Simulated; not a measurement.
**AgBr: what the settings do to the optical spectrum**

Aim: to see which settings the spectrum of AgBr depends on, and what each costs. The cell comes from an older database entry, whose edges can differ from later determinations, mostly by under a per cent.

Main program and level: unnamed code; DFT, PBE, plane-wave PAW, default files, scalar-relativistic, independent-particle optical response without local fields.

The database entry behind the starting cell differs from later determinations by our own check (about 0.6 % short of the room-temperature cell), so it need not match the best structure at ambient conditions.

### Step 1. The structure

It takes space group Fm-3m (No. 225, cubic). The conventional cell has a = 5.740 Å, b = 5.740 Å, c = 5.740 Å, α = 90.00°, β = 90.00°, γ = 90.00°. Nearest to Ag lie 6 Br at 2.87 Å. Br has 6 Ag at 2.87 Å nearest. Farther neighbours and most contacts between anions are not listed.

### Step 2. Spectrum

The spectrum is a sum over vertical transitions between filled and empty bands at the fixed density, so many empty bands are needed.

The input, input.yaml:

```yaml
crystal:
  lattice:
    - [0.0, 2.87015, 2.87015]
    - [2.87015, 0.0, 2.87015]
    - [2.87015, 2.87015, 0.0]
  atoms:
    - { symbol: Ag, position: [0.0, 0.0, 0.0] }
    - { symbol: Br, position: [0.5, 0.5, 0.5] }
kpoints:
  mp_grid: { grid: [7, 7, 7] }
scf:
  occupations: { method: fixed }
hamiltonian:
  xc: pbe
  pseudopotentials: { kind: paw }
output:
  optics:
    e_range: [0, 40]
    de: 0.05
    sigma: 0.1
    nscf_kmesh: { grid: [9, 9, 9] }
    bands: auto
```

The run is started by

```console
$ dft run input.yaml --threads 2 --pin off --max-ram 5120MiB --backend cpu --events-out ev --progress --plain --runs-dir out
```

Numbers of over 12 decimals in the logs are rounded to 6 here.

The log of the run:

```text
[...]
Crystal: 2 atoms, lattice volume = 47.287 Å³
Basis set: ecut = 420 eV, 941 PW (Γ)
Bands: 17, of which v1, the nominal top of the filled ones, is band 13 counted from 1 (12 counted from 0)
[...]
Space group: Fm-3m (ITA 225), of the structure as read, at distance tolerance 3.6e-5 Å
k-points: 20 of 343
[...]
preconditioner: auto → none  [insulator: Δε(μ)=0.743 eV  Ē_g=10.606 eV  n_scr=14 (ndim 8)  ℏωp=22.9 eV  f_vac=0.022  ε∞_Penn≈5.7]
[...]
SCF 1 converged in 7 iterations: F = -10374.348644 eV  dr2 = 1.39e-12
[...]
SCF converged after 7 iterations
Free energy (F): -10374.348644 eV
[...]
Fermi energy:    8.135042 eV
[...]
(head of the table of spectra)
# eps_inf(xx yy zz) = 6.407148 6.407148 6.407148
# eps_inf_bands = all
# eps_inf_summed_bands(xx yy zz) = 6.387957 6.387957 6.387957
# eps_inf_completed(xx yy zz) = 6.407148 6.407148 6.407148
# k_sum = mesh_cells
# eps2_relative_error = 0.0012
# eps_inf_relative_error = 0.0037
# f_sum_n_eff(xx yy zz) = 20.117804 20.117804 20.117804 of n_electrons = 26.000000
# f_sum_n_eff_momentum_only(xx yy zz) = 13.769701 13.769701 13.769701
# n_bands = 60
# n_bands_set_by = photon_energy
# valid_up_to_ev = 48.314896
# evaluated_top_ev = 143.700000
# all_electron_strengths = true
# band_completion = completed
# lanczos_steps = 5
# wanted_up_to_ev = 35.807326
# change_inside_cells = 0.0003 (estimated)
```

Elapsed: 19 s, on 2 threads of Arm Neoverse V2, shared host; peak memory 0.62 GiB; 37 s of CPU time.

This step gave:

- electronic dielectric constant ε∞, mean over x, y and z (by symmetry where fewer were run): 6.407
- absorption onset, first axis (α over 10⁴ cm⁻¹, or the direct gap if that lies higher): 2.607 eV
- main peak of Im epsilon, first axis: 4.493 eV
- photocurrent from vertical transitions in a film 500 nm thick on a perfect mirror (two passes), AM1.5G, no front reflection, all carriers collected: 4.934 mA/cm²
- least direct gap on the mesh: 2.607 eV
- bands summed: 60
- spectra valid up to: 48.31 eV
- program's estimate of the k-sum error in Im epsilon: 0.12 %
- electrons in the f-sum: 20.12

The Im ε, any direction has structure finer than the step of the table below, so its rows give means over 1 eV, whole bins alone (the curve runs from 0 to 40 eV). Peaks (eV: height): 4.5: 13.3, 7.8: 5.49.

The Im ε, any direction by photon energy; means over each step:

photon energy (eV), Im ε, any direction and a bar:
```
        1        0.0 
        2        0.0 
        3        2.1 ########
        4        8.2 ##############################
        5        8.1 ##############################
        6        4.6 #################
        7        3.7 ##############
        8        5.0 ###################
        9        3.9 ##############
       10        3.9 ##############
       11        3.0 ###########
       12        2.1 ########
       13        1.1 ####
       14        1.0 ####
       15        1.1 ####
       16        1.1 ####
       17        1.0 ####
       18        1.1 ####
       19        1.0 ####
       20        0.8 ###
       21        0.7 ###
       22        0.6 ##
       23        0.5 ##
       24        0.6 ##
       25        0.6 ##
       26        0.5 ##
       27        0.5 ##
       28        0.5 ##
       29        0.6 ##
       30        0.6 ##
       31        0.6 ##
       32        0.5 ##
       33        0.5 ##
       34        0.4 #
       35        0.3 #
       36        0.3 #
       37        0.3 #
       38        0.3 #
       39        0.4 #
```

### Step 3. All-electron LAPW

The same functional with all electrons and no frozen core.

This step: DFT, PBE, all-electron LAPW, scalar-relativistic, independent-particle optical response without local fields.

input.yaml, the sections that differ from step 2:

```yaml
hamiltonian:
  xc: pbe
  pseudopotentials: { kind: all_electron, lapw: {} }
output:
  optics:
    e_range: [0, 20]
    de: 0.05
    sigma: 0.1
    nscf_kmesh: { grid: [12, 12, 12] }
    bands: { spectra_wanted_up_to: 20 }
# crystal, kpoints, scf: as in step 2
```

The log of the run:

```text
[...]
Crystal: 2 atoms, lattice volume = 47.287 Å³
Basis set: ecut = 250.853499 eV, 411 PW (Γ), exchange–correlation at level 2
Bands: 27, of which v1, the nominal top of the filled ones, is band 22 counted from 1 (21 counted from 0)
[...]
k-points: 20 of 343
[...]
SCF 1 converged in 9 iterations: F = -215582.069637 eV  dr2 = 1.36e-12
[...]
SCF converged after 9 iterations
Free energy (F): -215582.069637 eV
[...]
Fermi energy:    9.995695 eV
[...]
(head of the table of spectra)
# eps_inf(xx yy zz) = 6.368951 6.368951 6.368951
# eps_inf_bands = summed_not_served
# eps_inf_summed_bands(xx yy zz) = 6.368951 6.368951 6.368951
# eps_inf_relative_error = 0.0017
# f_sum_n_eff(xx yy zz) = 19.771946 19.771946 19.771946 of n_electrons = 44.000000
# n_bands = 60
# n_bands_set_by = photon_energy
# valid_up_to_ev = 42.745582
# evaluated_top_ev = 278.150000
```

The job ended after 37 s (2 threads; peak memory 0.38 GiB).

This step gave:

| Item | Value |
| --- | --- |
| electronic dielectric constant ε∞, mean over x, y and z (by symmetry where fewer were run) | 6.369 |
| least direct gap on the mesh | 2.608 eV |
| spectra valid up to | 42.75 eV |
| electrons in the f-sum | 19.77 |

The sum runs over mesh points 0.16 Å⁻¹ apart with no interpolation, so peaks are partly noise of the mesh and static values carry its error.

The runs together. Im ε against photon energy; read off at these points:

```tsv
photon energy (eV)	base run	all-electron LAPW
2.0	0	0
3.7	4.00	7.42
4.0	8.55	8.99
4.5	13.3	14.6
6.0	5.09	3.83
8.0	5.36	4.07
10.0	3.83	4.32
12.0	2.33	2.38
14.0	1.02	1.06
16.0	1.15	1.16
18.0	1.09	0.867
20.0	0.784	0.706
22.0	0.579	-
24.0	0.654	-
26.0	0.502	-
28.0	0.547	-
30.0	0.659	-
32.0	0.545	-
34.0	0.343	-
36.0	0.311	-
38.0	0.349	-
40.0	0.436	-
```

ε∞ goes from 6.41 to 6.37 and the least direct gap stays at 2.61 eV, at 2.0 times the base run's time. This run lacks the estimate for the higher bands; the summed bands alone gave 6.39 in the other. Part of this change is the error of a sum at mesh points without interpolation, not the method.

### Step 4. Line shape, Methfessel-Paxton

The broadening is typed; it stands in for lifetimes and for the finite mesh, and it sets peak heights.

This step: DFT, PBE, plane-wave PAW, default files, scalar-relativistic, independent-particle optical response without local fields.

input.yaml, the sections that differ from step 3:

```yaml
hamiltonian:
  xc: pbe
  pseudopotentials: { kind: paw }
output:
  optics:
    e_range: [0, 40]
    de: 0.05
    sigma: 0.05
    scheme: methfessel_paxton
    nscf_kmesh: { grid: [9, 9, 9] }
    bands: auto
# crystal, kpoints, scf: as in step 3
```

The log of the run:

```text
[...]
Crystal: 2 atoms, lattice volume = 47.287 Å³
Basis set: ecut = 420 eV, 941 PW (Γ)
Bands: 17, of which v1, the nominal top of the filled ones, is band 13 counted from 1 (12 counted from 0)
[...]
k-points: 20 of 343
[...]
SCF 1 converged in 7 iterations: F = -10374.348644 eV  dr2 = 1.39e-12
[...]
SCF converged after 7 iterations
Free energy (F): -10374.348644 eV
[...]
Fermi energy:    8.135042 eV
[...]
(head of the table of spectra)
# eps_inf(xx yy zz) = 6.406131 6.406131 6.406131
# eps_inf_bands = all
# eps_inf_summed_bands(xx yy zz) = 6.386940 6.386940 6.386940
# eps_inf_completed(xx yy zz) = 6.406131 6.406131 6.406131
# k_sum = mesh_cells
# eps2_relative_error = 0.0016
# eps_inf_relative_error = 0.0037
# f_sum_n_eff(xx yy zz) = 20.117804 20.117804 20.117804 of n_electrons = 26.000000
# f_sum_n_eff_momentum_only(xx yy zz) = 13.769701 13.769701 13.769701
# n_bands = 60
# n_bands_set_by = photon_energy
# valid_up_to_ev = 48.464896
# evaluated_top_ev = 143.450000
# all_electron_strengths = true
# band_completion = completed
# lanczos_steps = 5
# wanted_up_to_ev = 35.807326
# change_inside_cells = 0.0003 (estimated)
```

Wall time 21 s (2 threads); peak memory 0.59 GiB.

This step gave:

```
electronic dielectric constant ε∞, mean over x, y and z (by symmetry where fewer were run)                                                          : 6.406
main peak of Im epsilon, first axis                                                                                                                 : 4.497 eV
photocurrent from vertical transitions in a film 500 nm thick on a perfect mirror (two passes), AM1.5G, no front reflection, all carriers collected : 4.922 mA/cm²
least direct gap on the mesh                                                                                                                        : 2.607 eV
spectra valid up to                                                                                                                                 : 48.46 eV
program's estimate of the k-sum error in Im epsilon                                                                                                 : 0.16 %
electrons in the f-sum                                                                                                                              : 20.12
```

The Im ε has structure finer than the step of the table below, so its rows give means over 2 eV, whole bins alone (the curve runs from 0 to 40 eV). Peaks (eV: height): base run 4.5: 13.3, 7.8: 5.49; line shape, Methfessel-Paxton 4.5: 14.0, 7.8: 5.53.

The runs together. Table of Im ε by photon energy; means over each step:

```tsv
photon energy (eV)	base run	line shape, Methfessel-Paxton
2	0.343	0.336
4	7.57	7.58
6	4.44	4.41
8	4.45	4.45
10	3.71	3.72
12	2.08	2.09
14	1.02	1.02
16	1.06	1.06
18	1.05	1.06
20	0.824	0.824
22	0.589	0.589
24	0.599	0.599
26	0.501	0.500
28	0.549	0.550
30	0.599	0.599
32	0.536	0.536
34	0.372	0.372
36	0.308	0.308
38	0.351	0.351
```

ε∞ stays at 6.41, the least direct gap stays at 2.61 eV, the onset stays at 2.61 eV and the main peak hardly moves (4.493 to 4.497 eV), at about the same cost.

### Step 5. Functional LDA

Another local or semilocal functional on the same cell shows how much of the result is the choice of functional.

This step: DFT, LDA, plane-wave PAW, default files, scalar-relativistic, independent-particle optical response without local fields.

input.yaml, as its differences from that of step 4:

```diff
@@ -13,3 +13,3 @@
 hamiltonian:
-  xc: pbe
+  xc: lda
   pseudopotentials: { kind: paw }
@@ -19,4 +19,3 @@
     de: 0.05
-    sigma: 0.05
-    scheme: methfessel_paxton
+    sigma: 0.1
     nscf_kmesh: { grid: [9, 9, 9] }
```

The log of the run:

```text
[...]
Crystal: 2 atoms, lattice volume = 47.287 Å³
Basis set: ecut = 420 eV, 941 PW (Γ)
Bands: 17, of which v1, the nominal top of the filled ones, is band 13 counted from 1 (12 counted from 0)
[...]
k-points: 20 of 343
[...]
SCF 1 converged in 8 iterations: F = -10152.417100 eV  dr2 = 6.89e-13
[...]
SCF converged after 8 iterations
Free energy (F): -10152.417100 eV
[...]
Fermi energy:    7.805236 eV
[...]
(head of the table of spectra)
# eps_inf(xx yy zz) = 6.939329 6.939329 6.939329
# eps_inf_bands = all
# eps_inf_summed_bands(xx yy zz) = 6.920190 6.920190 6.920190
# eps_inf_completed(xx yy zz) = 6.939329 6.939329 6.939329
# k_sum = mesh_cells
# eps2_relative_error = 0.0013
# eps_inf_relative_error = 0.0037
# f_sum_n_eff(xx yy zz) = 20.108899 20.108899 20.108899 of n_electrons = 26.000000
# f_sum_n_eff_momentum_only(xx yy zz) = 13.804604 13.804604 13.804604
# n_bands = 60
# n_bands_set_by = photon_energy
# valid_up_to_ev = 48.150397
# evaluated_top_ev = 143.400000
# all_electron_strengths = true
# band_completion = completed
# lanczos_steps = 5
# wanted_up_to_ev = 35.807326
# change_inside_cells = 0.0003 (estimated)
```

The job ended after 19 s (2 threads; peak memory 0.62 GiB).

This step gave:

* electronic dielectric constant ε∞, mean over x, y and z (by symmetry where fewer were run): 6.939
* absorption onset, first axis (α over 10⁴ cm⁻¹, or the direct gap if that lies higher): 2.309 eV
* main peak of Im epsilon, first axis: 4.306 eV
* photocurrent from vertical transitions in a film 500 nm thick on a perfect mirror (two passes), AM1.5G, no front reflection, all carriers collected: 8.729 mA/cm²
* least direct gap on the mesh: 2.309 eV
* spectra valid up to: 48.15 eV
* program's estimate of the k-sum error in Im epsilon: 0.13 %
* electrons in the f-sum: 20.11

The Im ε has structure finer than the step of the table below, so its rows give means over 1 eV, whole bins alone (the curve runs from 0 to 40 eV). Peaks (eV: height): base run 4.5: 13.3, 7.8: 5.49; functional LDA 4.3: 14.5, 7.7: 5.55.

The runs together. Im ε against photon energy; means over each step:

```tsv
photon energy (eV)	base run	functional LDA
1	0	0
2	0.00309	0.253
3	2.07	3.00
4	8.17	10.8
5	8.10	6.92
6	4.59	4.57
7	3.72	3.98
8	5.05	4.93
9	3.90	3.82
10	3.93	3.88
11	2.95	2.78
12	2.14	1.97
13	1.11	1.04
14	1.00	0.998
15	1.09	1.09
16	1.09	1.07
17	0.985	1.01
18	1.06	1.06
19	1.01	1.01
20	0.792	0.810
21	0.699	0.703
22	0.581	0.580
23	0.545	0.551
24	0.612	0.635
25	0.552	0.549
26	0.495	0.501
27	0.545	0.569
28	0.541	0.544
29	0.564	0.596
30	0.626	0.620
31	0.563	0.562
32	0.544	0.540
33	0.478	0.470
34	0.355	0.337
35	0.310	0.310
36	0.306	0.304
37	0.322	0.323
38	0.347	0.348
39	0.398	0.403
```

ε∞ goes from 6.41 to 6.94, the least direct gap goes from 2.61 to 2.31 eV, the onset goes from 2.61 to 2.31 eV and the main peak goes from 4.49 to 4.31 eV, at about the same cost.

(Part 1 of 2 ends here.)

[Logs are printed without paths, hosts, clocks, repeated set-up lines and the standing remarks that a program may print on its own settings, such as how far it seeks lower states.]

[Hosts, paths, dates, database ids (printed as entryN), source tags and the programs' standing remarks are cut or masked in the printed files.]
